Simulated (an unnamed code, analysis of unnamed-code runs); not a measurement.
# monolayer Bi2TeSe2 with Bi_Se

We look for the structure, spin, formation energy and gap states of neutral Bi_Se in monolayer Bi2TeSe2. Model: a cell of 45 host atoms with 1 Se taken out and 1 Bi put in.

Main program and level: unnamed code; plane-wave PAW DFT, PBE; supercells relaxed in a periodic cell with vacuum, the primitive cell and the final single points with the Coulomb interaction cut along the normal.

### Step 1. The structure

The cell holds 45 atoms: 19 Bi, 9 Te and 17 Se. Cell: a = 12.823 Å, b = 12.823 Å, c = 41.000 Å, α = 90.0°, β = 90.0°, γ = 120.0°. It derives from Bi2TeSe2 (Bi2TeSe2 monolayer (from R-3m)), repeated 3×3×1. Vacuum lies along c. Nearest the centre at fractional (0.444, 0.556, 0.411): Bi24 at 0.00 Å, Bi7 at 2.89 Å, Bi27 at 2.89 Å, Bi22 at 2.89 Å, Se29 at 4.27 Å, Se9 at 4.27 Å, Se44 at 4.27 Å, Se4 at 4.27 Å.

Structure file:

```xyz
45
Lattice="12.8226 0.0000 0.0000 -6.4113 11.1047 0.0000 0.0000 0.0000 41.0000" Properties=species:S:1:pos:R:3
Bi    0.0000    2.4677   22.6429
Bi    2.1371    1.2339   18.3571
Te    4.2742    0.0000   20.5000
Se    0.0000    2.4677   16.8504
Se    2.1371    1.2339   24.1496
Bi   -2.1371    6.1693   22.6429
Bi    0.0000    4.9354   18.3571
Te    2.1371    3.7016   20.5000
Se   -2.1371    6.1693   16.8504
Se    0.0000    4.9354   24.1496
Bi   -4.2742    9.8708   22.6429
Bi   -2.1371    8.6370   18.3571
Te    0.0000    7.4031   20.5000
Se   -4.2742    9.8708   16.8504
Se   -2.1371    8.6370   24.1496
Bi    4.2742    2.4677   22.6429
Bi    6.4113    1.2339   18.3571
Te    8.5484    0.0000   20.5000
Se    4.2742    2.4677   16.8504
Se    6.4113    1.2339   24.1496
Bi    2.1371    6.1693   22.6429
Bi    4.2742    4.9354   18.3571
Te    6.4113    3.7016   20.5000
Bi    2.1371    6.1693   16.8504
Se    4.2742    4.9354   24.1496
Bi    0.0000    9.8708   22.6429
Bi    2.1371    8.6370   18.3571
Te    4.2742    7.4031   20.5000
Se    0.0000    9.8708   16.8504
Se    2.1371    8.6370   24.1496
Bi    8.5484    2.4677   22.6429
Bi   10.6855    1.2339   18.3571
Te   12.8226    0.0000   20.5000
Se    8.5484    2.4677   16.8504
Se   10.6855    1.2339   24.1496
Bi    6.4113    6.1693   22.6429
Bi    8.5484    4.9354   18.3571
Te   10.6855    3.7016   20.5000
Se    6.4113    6.1693   16.8504
Se    8.5484    4.9354   24.1496
Bi    4.2742    9.8708   22.6429
Bi    6.4113    8.6370   18.3571
Te    8.5484    7.4031   20.5000
Se    4.2742    9.8708   16.8504
Se    6.4113    8.6370   24.1496
```

The cell's shortest repeat is 12.8 Å.

### Step 2. The perfect sheet

One layer is cut from the bulk crystal and relaxed, atoms and in-plane cell, with the Coulomb interaction cut along the normal so that the layer doesn't feel its images.

Input file cell/input.yaml:

```yaml
crystal:
  lattice:
    - [4.183, 0.0, 0.0]
    - [-2.0915, 3.622584, 0.0]
    - [0.0, 0.0, 31.093888]
  atoms:
    - { symbol: Bi, position: [0.3333333, 0.6666667, 0.5606531] }
    - { symbol: Bi, position: [0.6666667, 0.3333333, 0.4393469] }
    - { symbol: Te, position: [1.0, 0.0, 0.5] }
    - { symbol: Se, position: [0.3333333, 0.6666667, 0.3859279] }
    - { symbol: Se, position: [0.6666667, 0.3333333, 0.6140721] }
  periodic: [true, true, false]
basis:
  ecutwfc: 420
  xc_grid: 2
hamiltonian:
  xc: pbe
kpoints:
  mp_grid: { grid: [9, 9, 1] }
scf:
  occupations: { method: fermi_dirac, width: 0.02 }
  max_iter: 80
relax:
  f_tol: 0.005
  max_steps: 60
  cell: {}
output:
  forces: true
checkpoint:
  write: "../cell.run"
  compress: false
  write_wavefunctions: false
  write_every: 100000
```

The run is started by

```console
> dft run input.yaml --threads 4 --pin off --max-ram 10362MiB --backend cpu --events-out ev --progress --plain --runs-dir out
```

Numbers of over 12 decimals in the logs are rounded to 6 here.

The program printed:

```text
[... repeated set-up lines and file paths are left out, and long positions are rounded to six places ...]
Warning: crystal.periodic: the lattice vector that does not repeat stood 0.000° off the slab's normal, 31.094 Å along it as the deck builds it. [...]
crystal.periodic: the lattice vector that does not repeat stood 0.000° off the slab's normal, 31.094 Å along it as the deck builds it. [...]
Engine: dft, aarch64-unknown-linux-gnu
Pseudopotentials: kind: paw
Pseudopotential: Bi, paw, valence charge 15, recommended cutoff 420 eV (normal), Bi.paw
Pseudopotential: Te, paw, valence charge 16, recommended cutoff 420 eV (normal), Te.paw
Pseudopotential: Se, paw, valence charge 16, recommended cutoff 420 eV (normal), Se.paw
Functional definition: PBE
  parameter kappa = 0.804
  parameter beta = 0.066725
  exchange = pbe_x(kappa = kappa, mu = beta*pi^2/3)
  correlation = pbe_c(beta = beta)
Crystal: 5 atoms, lattice volume = 575.639 Å³
Basis set: ecut = 420 eV, 11077 PW (Γ), exchange–correlation on 60×60×512 points (8 copies of the dense FFT grid, shifted against one another)
Bands: 47, of which v1, the nominal top of the filled ones, is band 39 counted from 1 (38 counted from 0)
Symmetry: 12 space group operations
Space group: P-3m1 (ITA 164), of the structure as read, at distance tolerance 8.3e-5 Å
k-points: 12 of 81
Non-local potential: Bi, projectors of the file, l = 0: 2, l = 1: 2, l = 2: 2, l = 3: 2
Non-local potential: Te, projectors of the file, l = 0: 2, l = 1: 2, l = 2: 2, l = 3: 2
Non-local potential: Se, projectors of the file, l = 0: 2, l = 1: 2, l = 2: 3, l = 3: 1
PAW form: soft (Blöchl's): semilocal exchange-correlation on the pseudo side does not see the compensation charge
PAW one-centre angular grid: Bi, 590 points (default); XC on 64 Gauss nodes
PAW one-centre angular grid: Te, 590 points (default); XC on 64 Gauss nodes
PAW one-centre angular grid: Se, 590 points (default); XC on 64 Gauss nodes
Initial density: superposition of atomic densities (neutral atoms: chi_scale 0, normalization atom), corrected by the library's trained network
Initial wavefunctions: pseudopotential atomic-orbital guess
Functional: x = pbe(κ = 0.804, μ = 0.219515), c = pbe(β = 0.066725)
SCF iter   1: F=—  HF=-42712.262965 eV  |F-HF|=—  |Δ(HF+E_count)|=         —  Δρ=6.53e-4  dr2=1.28e-2  ethr=1.77e-3  ⟨swp⟩=18.3  Hψ=3709  notcnv=0
preconditioner: auto → Resta (q_TF=auto, 1.955 Å⁻¹)  ε∞=1.8  [insulator: Δε(μ)=1.063 eV  Ē_g=9.050 eV  σ=0.020 eV  W_gap=1.00  n_scr=88 (ndim 8)  ℏωp=8.2 eV  f_vac=0.726  D(μ)=0.00/eV (n_scr^D=0)  ε∞_Penn≈1.8  vacuum switching on, ρ_ref=5.9e-3 e/Å³]
[...]
relax step   5: F+E_penalty+E_count = -42712.76135720 eV  Δ(F+E_penalty+E_count) = -6.053e-4 eV  max|allowed force component| = 1.050e-3 eV/Å  Δτ_max = 0.0111 Å  P = +0.006 N/m  Ω = 601.009 Å³  energy of the carried Pulay correction = -1.021e-3 eV  fix = [c, alpha, beta]  reactions: c +0.000 N/m  (6 SCF iters, dr2 threshold 4.37e-8 eV, accepted)
[...]
relax step   6: F+E_penalty+E_count = -42712.76230206 eV  Δ(F+E_penalty+E_count) = -9.449e-4 eV  max|allowed force component| = 1.110e-3 eV/Å  Δτ_max = 0.0000 Å  P = +0.001 N/m  Ω = 601.009 Å³  fix = [c, alpha, beta]  reactions: c +0.000 N/m  stress off target by 1.37e-3 N/m on what of the cell is left free  SCF on the basis re-selected at this cell (its energy is not comparable with the rows above)  (9 SCF iters)
basis re-selected at this cell: Δ(F+E_penalty+E_count) = -9.449e-4 eV, ΔP = -0.004 N/m vs the last step (what re-selecting the basis moved, of the pressure what is left beyond the Pulay correction that the steps carried, after the strain that the cell walked [...]
SCF converged after 9 iterations
Free energy (F): -42712.762302 eV
Harris-Foulkes:  -42712.762302 eV  (|F-HF|=5.03e-9)
Internal energy: -42712.762302 eV  (E = F + TS)
E sigma→0 (E₀):  -42712.762302 eV
Fermi energy:    -5.401587 eV
--- Per-component energies (eV) ---
  E_band       = -2347.010759
  E_kinetic    = 1016.921589
  E_local      = -230535.676625  (includes V_loc(G=0)·N_el)
  E_nonlocal   = -377.984548
  E_hartree    = 114326.238163
  E_xc         = -635.049790
  E_vxc        = -588.094199  (∫ρ·V_xc dr)
  E_paw        = -29810.794591  (= ΣΔE_a)
  E_vpaw       = -514.650709  (= ΣTr[D̂ρ^β])
  E_aug_tail   = -0.002204  (compensation charges beyond the density's cutoff)
  E_ewald      = 103303.585704
  E_smearing   = -0.000000  (= −TS)
  E_closure    = 0.000000  (closes the sum)
  Σ components = -42712.762302   (vs F -42712.762302, Δ=0.00e0)
--- Forces (eV/Å), atoms counted from 1 ---
  atom   1  Bi    -0.00000000    -0.00000000     0.00110985
  atom   2  Bi     0.00000000     0.00000000    -0.00110985
  atom   3  Te     0.00000000     0.00000000     0.00000000
  atom   4  Se    -0.00000000    -0.00000000     0.00082863
  atom   5  Se     0.00000000     0.00000000    -0.00082863
  max |Σ_I F_I| component: 9.25e-18 eV/Å
--- 2D stress c σ (N/m, compression-positive) ---
        0.001372      -0.000000      -0.000000
       -0.000000       0.001372       0.000000
       -0.000000       0.000000       0.000000
  P = ½ c Tr σ = 0.0014 N/m
--- Relaxed structure (5 steps of the walk, 5 accepted, 1 SCFs on fresh bases) ---
  F+E_penalty+E_count = -42712.76230206 eV   max|allowed force component| = 1.110e-3 eV/Å   (the final SCF, on the basis selected at the relaxed cell)
  cell:  # Å, volume = 601.0093 Å³
    - [4.274185, 0, 0]
    - [-2.137093, 3.701553, 0]
    - [0, 0, 37.987780]
  atoms:
    - { symbol: Bi, position: [0.333333, 0.666667, 0.465672] }
    - { symbol: Bi, position: [0.666667, 0.333333, 0.352851] }
    - { symbol: Te, position: [1.0, 0, 0.409262] }
    - { symbol: Se, position: [0.333333, 0.666667, 0.313187] }
    - { symbol: Se, position: [0.666667, 0.333333, 0.505336] }
```

The job ended after 32 s (4 threads of Arm Neoverse V1, shared host; peak memory 1.2 GiB).

The in-plane vectors went from 4.183 and 4.183 Å, as in the bulk, to 4.274 and 4.274 Å; the layer is 7.30 Å thick between its outer atoms.

### Step 3. Does the sheet stay flat and symmetric?

The defect-free supercell is relaxed from atoms displaced by 0.08 Å at random. A buckling or a charge-density wave of the sheet itself would otherwise be counted to the defect.

Input file pristine.relax/input.yaml:

```yaml
crystal:
  lattice:
    - [12.822555662, 0.0, 0.0]
    - [-6.411277831, 11.1046589447, 0.0]
    - [0.0, 0.0, 19.0]
  atoms:
    - { symbol: Bi, position: [0.1111111111, 0.2222222222, 0.612784718] }
    - { symbol: Bi, position: [0.2222222222, 0.1111111111, 0.387215282] }
    - { symbol: Te, position: [0.3333333333, 0.0, 0.5] }
    - { symbol: Se, position: [0.1111111111, 0.2222222222, 0.3079132604] }
[... 35 atom lines left out ...]
    - { symbol: Se, position: [0.8888888889, 0.4444444444, 0.6920867396] }
    - { symbol: Bi, position: [0.7777777778, 0.8888888889, 0.612784718] }
    - { symbol: Bi, position: [0.8888888889, 0.7777777778, 0.387215282] }
    - { symbol: Te, position: [1.0, 0.6666666667, 0.5] }
    - { symbol: Se, position: [0.7777777778, 0.8888888889, 0.3079132604] }
    - { symbol: Se, position: [0.8888888889, 0.7777777778, 0.6920867396] }
basis:
  ecutwfc: 420
  xc_grid: 2
hamiltonian:
  xc: pbe
kpoints:
  mp_grid: { grid: [1, 1, 1] }
scf:
  occupations: { method: fermi_dirac, width: 0.01 }
  max_iter: 80
output:
  forces: true
relax:
  f_tol: 0.015
  max_steps: 100
  random_displacement: { amplitude: 0.08, seed: 6756 }
```

The program printed:

```text
[...]
Crystal: 45 atoms, lattice volume = 2705.412 Å³
Basis set: ecut = 420 eV, 52923 PW (Γ), exchange–correlation on 180×180×256 points (8 copies of the dense FFT grid, shifted against one another)
Bands: 422, of which v1, the nominal top of the filled ones, is band 351 counted from 1 (350 counted from 0)
Symmetry: 1 space group operations
k-points: 1
[...]
SCF iter   1: F=—  HF=-384414.408527 eV  |F-HF|=—  |Δ(HF+E_count)|=         —  Δρ=1.28e-3  dr2=6.77e-2  ethr=1.77e-3  ⟨swp⟩=7.0  Hψ=1738  notcnv=0  defer=22
[...]
SCF iter   8: F=-384414.409227 eV  HF=-384414.409226 eV  |F-HF|=1.25e-6  |Δ(HF+E_count)|=   1.01e-5  Δρ=8.36e-6  dr2=4.10e-6  ethr=8.01e-10  ⟨swp⟩=4.0  Hψ=1329  notcnv=0
SCF 1 converged in 8 iterations: F = -384414.409227 eV  dr2 = 4.10e-6
[...]
- { symbol: Bi, position: [0.556453, 0.111408, 0.388146] }
    - { symbol: Te, position: [0.667530, 0.000142, 0.499827] }
    - { symbol: Se, position: [0.445184, 0.222312, 0.310213] }
    - { symbol: Se, position: [0.556424, 0.111511, 0.689493] }
[...]
- { symbol: Te, position: [0.667687, 0.333694, 0.499820] }
[...]
- { symbol: Te, position: [0.667560, 0.666944, 0.499850] }
[...]
- { symbol: Te, position: [1.000914, 0.000257, 0.499917] }
[...]
- { symbol: Bi, position: [0.778673, 0.555622, 0.611537] }
    - { symbol: Bi, position: [0.889876, 0.444716, 0.388053] }
    - { symbol: Te, position: [1.000854, 0.333601, 0.499859] }
    - { symbol: Se, position: [0.778715, 0.555871, 0.310185] }
    - { symbol: Se, position: [0.889808, 0.444701, 0.689523] }
    - { symbol: Bi, position: [0.778772, 0.889152, 0.611584] }
    - { symbol: Bi, position: [0.889760, 0.778022, 0.388063] }
    - { symbol: Te, position: [1.000940, 0.666955, 0.499806] }
    - { symbol: Se, position: [0.778698, 0.889192, 0.310140] }
    - { symbol: Se, position: [0.889726, 0.777998, 0.689409] }
[key lines of the parts left out:]
SCF converged after 9 iterations
Free energy (F): -384414.983397 eV
Fermi energy:    1.771126 eV
```

Run time: 1.9 min. Hardware: 4 threads; peak memory 3.4 GiB; 7.4 min of CPU time.

At the zone centre alone the symmetric supercell lies within 2 meV an atom of the primitive cell's dense mesh.

It ends 0.054 eV below the symmetric cell. The symmetric sheet was kept as the host all the same, so this gain is counted to the defect and the formation energies may be low by as much.

### Step 4. Band edges against the vacuum level

With the interaction cut along the normal, the potential far from the sheet is the zero of energy, so band edges and defect states of different cells share one scale, as long as a cell has no dipole along the normal.

Input file host/input.yaml:

```yaml
crystal:
  lattice:
    - [4.2741852207, 0.0, 0.0]
    - [-2.1370926103, 3.7015529816, 0.0]
    - [0.0, 0.0, 41.0]
  atoms:
    - { symbol: Bi, position: [0.3333333333, 0.6666666667, 0.5522660888] }
    - { symbol: Bi, position: [0.6666666667, 0.3333333333, 0.4477339112] }
    - { symbol: Te, position: [1.0, 0.0, 0.5] }
    - { symbol: Se, position: [0.3333333333, 0.6666666667, 0.4109841938] }
    - { symbol: Se, position: [0.6666666667, 0.3333333333, 0.5890158062] }
  periodic: [true, true, false]
basis:
  ecutwfc: 420
  xc_grid: 2
hamiltonian:
  xc: pbe
kpoints:
  mp_grid: { grid: [3, 3, 1] }
  band_path: { path: [VBM, CBM], npoints: 1 }
scf:
  occupations: { method: fixed }
  max_iter: 80
output:
  forces: true
  eigenvalues: true
  write_potential: true
  volumetric_format: npy
```

The program printed:

```text
[...]
Crystal: 5 atoms, lattice volume = 648.666 Å³
Basis set: ecut = 420 eV, 12611 PW (Γ), exchange–correlation on 60×60×576 points (8 copies of the dense FFT grid, shifted against one another)
Bands: 47, of which v1, the nominal top of the filled ones, is band 39 counted from 1 (38 counted from 0)
Symmetry: 12 space group operations
[...]
k-points: 3 of 9
[...]
SCF iter   1: F=—  HF=-42712.770727 eV  |F-HF|=—  |Δ(HF+E_count)|=         —  Δρ=8.13e-4  dr2=5.38e-3  ethr=1.77e-3  ⟨swp⟩=7.3  Hψ=544  notcnv=0  defer=17
[...]
SCF iter   7: F=-42712.769865 eV  HF=-42712.769865 eV  |F-HF|=3.79e-8  |Δ(HF+E_count)|=   9.80e-7  Δρ=2.53e-6  dr2=3.92e-8  ethr=1.28e-10  ⟨swp⟩=36.7  Hψ=2069  notcnv=0
SCF 1 converged in 7 iterations: F = -42712.769865 eV  dr2 = 3.92e-8
[...]
NSCF: frozen V_eff on 7 k-points
[...]
SCF converged after 7 iterations
Free energy (F): -42712.769865 eV
[...]
Internal energy: -42712.769865 eV  (E = F + TS)
E sigma→0 (E₀):  -42712.769865 eV
Fermi energy:    -6.049698 eV
[...]
--- Forces (eV/Å), atoms counted from 1 ---
  atom   1  Bi    -0.00000000     0.00000000     0.06325284
  atom   2  Bi     0.00000000    -0.00000000    -0.06325284
  atom   3  Te    -0.00000000     0.00000000     0.00000000
  atom   4  Se    -0.00000000     0.00000000     0.15690249
  atom   5  Se     0.00000000    -0.00000000    -0.15690249
  max |Σ_I F_I| component: 2.78e-17 eV/Å
--- Band table (eV) ---
[...]
[... further k-points left out ...]
```

Wall time 14 s (4 threads); peak memory 0.97 GiB; 51 s of CPU time.

The band edges were searched for over the zone, on the density of this mesh. The valence top lies 5.96 eV and the conduction bottom 4.87 eV below the vacuum level: a gap of 1.08 eV.

(Continued in part 2 of 2.)

[Logs are printed without paths, hosts, clocks, repeated set-up lines and the standing remarks that a program may print on its own settings, such as how far it seeks lower states.]

[Hosts, paths, dates, database ids (printed as entryN), source tags and the programs' standing remarks are cut or masked in the printed files.]

[Maps of the electrostatic potential energy from the unnamed code leave out the sawtooth potential of an applied field or a dipole correction, so their vacuum need not be flat.]
